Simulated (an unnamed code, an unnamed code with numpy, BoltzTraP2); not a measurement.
# Strain and the band edges of VCl2O, part 2 of 2

What does a small strain do to the gap and valleys of VCl2O? The cell was relaxed beforehand at this level; its volume lies 18.6 % under that of the starting entry.

unnamed code; DFT LDA+U, scalar-relativistic, plane waves, PAW.

So far. Step 5 (Strained cell: uniform, -0.5 %): The pressure is 0.75 GPa.

## 9. Strained cell: along y, -0.5 %

The opposite sign, so that central differences cancel the even orders.

The input, input.yaml:

```yaml
crystal:
  lattice:
    - [-1.7043102143, 5.6346538275, 1.8187865877]
    - [1.7043102143, -5.6346538275, 1.8187865877]
    - [1.7043102143, 5.6346538275, -1.8187865877]
  atoms:
    - { symbol: V, position: [0.9345475495, 0.9345475495, 0.0], spin: 0.82 }
    - { symbol: Cl, position: [0.8561079855, 0.4985369398, 0.3575710456] }
    - { symbol: Cl, position: [0.1409658942, 0.4985369398, 0.6424289544] }
    - { symbol: O, position: [0.4836935709, 0.4836935709, 0.0], spin: -0.12 }
kpoints:
  mp_grid: { grid: [8, 8, 8] }
hamiltonian:
  xc: lda
  hubbard: { sites: [{ species: V, l: d, u_eff: 3.25 }] }
scf:
  occupations: { method: gaussian, width: 0.01 }
  n_extra_bands: 7
output:
  forces: true
  stress: true
  eigenvalues: true
  populations: true
  eigenstates:
    kpoints:
      - [0.244148752, -0.244148752, -0.244148752]
      - [0.5, 0.5, 0.5]
      - [0.36314031, -0.36314031, -0.36315122]
  write_potential: true
  volumetric_format: npy
magnetization:
  spin_polarized: true
relax:
  adjacent_minimum: "off"
  f_tol: 0.002
  max_steps: 30
```

On the command line:

```sh
$ dft run input.yaml --threads 2 --pin off --max-ram 5120MiB --backend cpu --events-out ev --progress --plain --runs-dir out
```

Numbers of over 12 decimals in the logs are rounded to 6 here.

What it wrote:

```text
[...]
Crystal: 4 atoms, lattice volume = 69.865 Å³
Basis set: ecut = 420 eV, 1369 PW (Γ), FFT grids on a1+a2, a2, a2+a3
Bands: 24, of which v1, the nominal top of the filled ones, is band 17 counted from 1 (16 counted from 0)
Symmetry: 4 space group operations
[...]
k-points: 95 of 512 (time reversal used)
[...]
- { symbol: Cl, position: [0.855543, 0.498591, 0.356952] }
    - { symbol: Cl, position: [0.141638, 0.498591, 0.643048] }
    - { symbol: O, position: [0.483637, 0.483637, 0] }
--- Löwdin populations: 4 sites ---
  site symbol       q [e]    m [muB]
     0      V     11.8394     1.1995
     1     Cl      7.2547    -0.0301
     2     Cl      7.2547    -0.0301
     3      O      6.5145    -0.1513
  spilling = 0.004141 (of n_electrons = 33.000000)
[key lines of the parts left out:]
SCF converged after 5 iterations
Magnetization: 1.0000 μB (17.0000 up, 16.0000 down)
Free energy (F): -5504.874378 eV
Fermi energy:    5.349204 eV
P = ⅓ Tr σ = 0.0955 GPa (0.955 kbar)
```

Elapsed: 42 s, on 2 threads of Intel Xeon 6975P-C (Granite Rapids), shared host; peak memory 0.81 GiB; 81 s of CPU time.

From the run's Fermi level; bands 1 to 33 are filled; both spin channels merged, filled and empty levels each in order. Levels at the listed points:

```csv
k1,k2,k3,band 31 (eV),band 32 (eV),band 33 (eV),band 34 (eV),band 35 (eV),band 36 (eV)
0.2441,-0.2441,-0.2441,-1.282,-1.261,-1.257,0.8174,1.359,1.613
0.5,0.5,0.5,-1.608,-1.55,-1.145,0.9008,1.39,1.757
0.3631,-0.3631,-0.3632,-1.315,-1.291,-0.8115,1.126,1.196,1.838
```

## 10. Strained cell: along z, +0.5 %

A stretch along z gives the potentials and stresses for that axis.

input.yaml, as its differences from that of step 9:

```diff
@@ -2,5 +2,5 @@
   lattice:
-    - [-1.7043102143, 5.6346538275, 1.8187865877]
-    - [1.7043102143, -5.6346538275, 1.8187865877]
-    - [1.7043102143, 5.6346538275, -1.8187865877]
+    - [-1.7043102143, 5.6629686708, 1.8278805207]
+    - [1.7043102143, -5.6629686708, 1.8278805207]
+    - [1.7043102143, 5.6629686708, -1.8278805207]
   atoms:
```

What it wrote:

```text
[...]
Crystal: 4 atoms, lattice volume = 70.567 Å³
Basis set: ecut = 420 eV, 1385 PW (Γ), FFT grids on a1+a2, a2, a2+a3
Bands: 24, of which v1, the nominal top of the filled ones, is band 17 counted from 1 (16 counted from 0)
Symmetry: 4 space group operations
[...]
k-points: 95 of 512 (time reversal used)
[...]
- { symbol: Cl, position: [0.856788, 0.499058, 0.357730] }
    - { symbol: Cl, position: [0.141328, 0.499058, 0.642270] }
    - { symbol: O, position: [0.484607, 0.484607, 0.0] }
--- Löwdin populations: 4 sites ---
  site symbol       q [e]    m [muB]
     0      V     11.8399     1.2011
     1     Cl      7.2562    -0.0300
     2     Cl      7.2562    -0.0300
     3      O      6.5112    -0.1532
  spilling = 0.004138 (of n_electrons = 33.000000)
[key lines of the parts left out:]
SCF converged after 6 iterations
Magnetization: 1.0000 μB (17.0000 up, 16.0000 down)
Free energy (F): -5504.873512 eV
Fermi energy:    5.244228 eV
P = ⅓ Tr σ = -0.3445 GPa (-3.445 kbar)
```

Run time: 54 s. Hardware: 2 threads; peak memory 0.81 GiB.

From the run's Fermi level; bands 1 to 33 are filled; both spin channels merged, filled and empty levels each in order. Levels at the listed points:

```csv
k1,k2,k3,band 31 (eV),band 32 (eV),band 33 (eV),band 34 (eV),band 35 (eV),band 36 (eV)
0.2441,-0.2441,-0.2441,-1.311,-1.29,-1.265,0.8531,1.377,1.642
0.5,0.5,0.5,-1.639,-1.583,-1.153,0.935,1.394,1.784
0.3631,-0.3631,-0.3632,-1.35,-1.325,-0.8468,1.148,1.221,1.855
```

The relaxation ends 0.3 meV an atom lower, with a largest force component of 7.7e-4 eV/Å.

## 11. Strained cell: along z, -0.5 %

The opposite sign, so that central differences cancel the even orders.

input.yaml, as its differences from that of step 10:

```diff
@@ -2,5 +2,5 @@
   lattice:
-    - [-1.7043102143, 5.6629686708, 1.8278805207]
-    - [1.7043102143, -5.6629686708, 1.8278805207]
-    - [1.7043102143, 5.6629686708, -1.8278805207]
+    - [-1.7043102143, 5.6629686708, 1.8096926548]
+    - [1.7043102143, -5.6629686708, 1.8096926548]
+    - [1.7043102143, 5.6629686708, -1.8096926548]
   atoms:
```

What it wrote:

```text
[...]
Crystal: 4 atoms, lattice volume = 69.865 Å³
Basis set: ecut = 420 eV, 1369 PW (Γ), FFT grids on a1+a2, a2, a2+a3
Bands: 24, of which v1, the nominal top of the filled ones, is band 17 counted from 1 (16 counted from 0)
Symmetry: 4 space group operations
[...]
k-points: 95 of 512 (time reversal used)
[...]
- { symbol: Cl, position: [0.855356, 0.497944, 0.357412] }
    - { symbol: Cl, position: [0.140532, 0.497944, 0.642588] }
    - { symbol: O, position: [0.482834, 0.482834, 0.0] }
--- Löwdin populations: 4 sites ---
  site symbol       q [e]    m [muB]
     0      V     11.8374     1.1981
     1     Cl      7.2545    -0.0303
     2     Cl      7.2545    -0.0303
     3      O      6.5173    -0.1494
  spilling = 0.004132 (of n_electrons = 33.000000)
[key lines of the parts left out:]
SCF converged after 7 iterations
Magnetization: 1.0000 μB (17.0000 up, 16.0000 down)
Free energy (F): -5504.873441 eV
Fermi energy:    5.326278 eV
P = ⅓ Tr σ = 0.3796 GPa (3.796 kbar)
```

Run time: 54 s. Hardware: 2 threads; peak memory 0.81 GiB.

From the run's Fermi level; bands 1 to 33 are filled; both spin channels merged, filled and empty levels each in order. Levels at the listed points:

```csv
k1,k2,k3,band 31 (eV),band 32 (eV),band 33 (eV),band 34 (eV),band 35 (eV),band 36 (eV)
0.2441,-0.2441,-0.2441,-1.247,-1.238,-1.216,0.7814,1.342,1.585
0.5,0.5,0.5,-1.585,-1.491,-1.125,0.87,1.383,1.734
0.3631,-0.3631,-0.3632,-1.283,-1.261,-0.7762,1.105,1.17,1.825
```

The relaxation ends 0.3 meV an atom lower, with a largest force component of 5.0e-4 eV/Å.

## 12. Deformation potentials

Levels of different cells share no zero. Differences between bands need none; single edges are taken against no reference.

This step: DFT LDA+U, scalar-relativistic, plane waves, PAW (unnamed code with numpy post-processing).

This step gave:

```yaml
modulus_for_uniform_scaling_voigt: 47.2 GPa
longitudinal_constants: 112, 27.7, 183.1 GPa, along x, y and z of the run's Cartesian frame, ions relaxed
volume_deformation_potential_of_the_gap: 5.486 eV, dE_gap/dlnV
```

Central differences at +-0.005; hydro per unit volume strain; mean over a degenerate set; potential at the nuclei: smooth potential under a Gaussian of 0.2 Å, mean over atoms; neither reference gives absolute potentials. Deformation, by row:

```csv
strain,band,point,kx (Å⁻¹),ky (Å⁻¹),kz (Å⁻¹),"dE/d(strain), from the electrostatic potential at the nuclei (eV)",the same from the deepest semicore band (eV),lowest branch less the mean (eV),highest branch less the mean (eV)
hydro,conduction,"(0.24,-0.24,-0.24)",-0.9,0,0,-,-,-,-
hydro,conduction,X,0,-0.555,0,-,-,-,-
hydro,valence,"(-0.64,0.64,-0.36)",0.505,0.555,0,-,-,-,-
xx,conduction,"(0.24,-0.24,-0.24)",-0.9,0,0,-,-,-,-
xx,conduction,X,0,-0.555,0,-,-,-,-
xx,valence,"(-0.64,0.64,-0.36)",0.505,0.555,0,-,-,-,-
yy,conduction,"(0.24,-0.24,-0.24)",-0.9,0,0,-,-,-,-
yy,conduction,X,0,-0.555,0,-,-,-,-
yy,valence,"(-0.64,0.64,-0.36)",0.505,0.555,0,-,-,-,-
zz,conduction,"(0.24,-0.24,-0.24)",-0.9,0,0,-,-,-,-
zz,conduction,X,0,-0.555,0,-,-,-,-
zz,valence,"(-0.64,0.64,-0.36)",0.505,0.555,0,-,-,-,-
```

One per cent more volume, by uniform scaling, moves the gap of 1.63 eV by +55 meV.

## 13. What came out

```
modulus for uniform scaling (Voigt)     : 47.2 GPa
longitudinal constants                  : 112, 27.7, 183.1 GPa, along x, y and z of the run's Cartesian frame, ions relaxed
volume deformation potential of the gap : 5.486 eV, dE_gap/dlnV
```

What this shows: The gap changes by 5.49 eV per unit of uniform volume strain; no pressure coefficient is given, since the simple scheme used here fails for monoclinic and triclinic cells, for very soft cells and where levels near the edge can cross. Uniform shrinking of the cell narrows the gap. Differences between bands need no reference. Shifts of a single edge depend on the reference, and the one used here is not absolute. The cell carries a net moment that comes from the starting order; the ground state may order otherwise, with other bands. A valley off the symmetry points is so flat that its masses mean little at room temperature. Principal masses come from a fit over all directions and scatter against single directions by up to about 15 % where the bands are not parabolic. Heavy hole masses rest on level differences of a few meV, which the changing plane-wave count disturbs at this cutoff; they can be off by a quarter. With a net moment the two band edges can belong to opposite spins, so this gap need not be an optical one.

[Launcher and loader lines and one remark on files are left out of these logs.]

[Logs are printed without paths, hosts, clocks, repeated set-up lines and the standing remarks that a program may print on its own settings, such as how far it seeks lower states.]

[Hosts, paths, dates, database ids (printed as entryN), source tags and the programs' standing remarks are cut or masked in the printed files.]
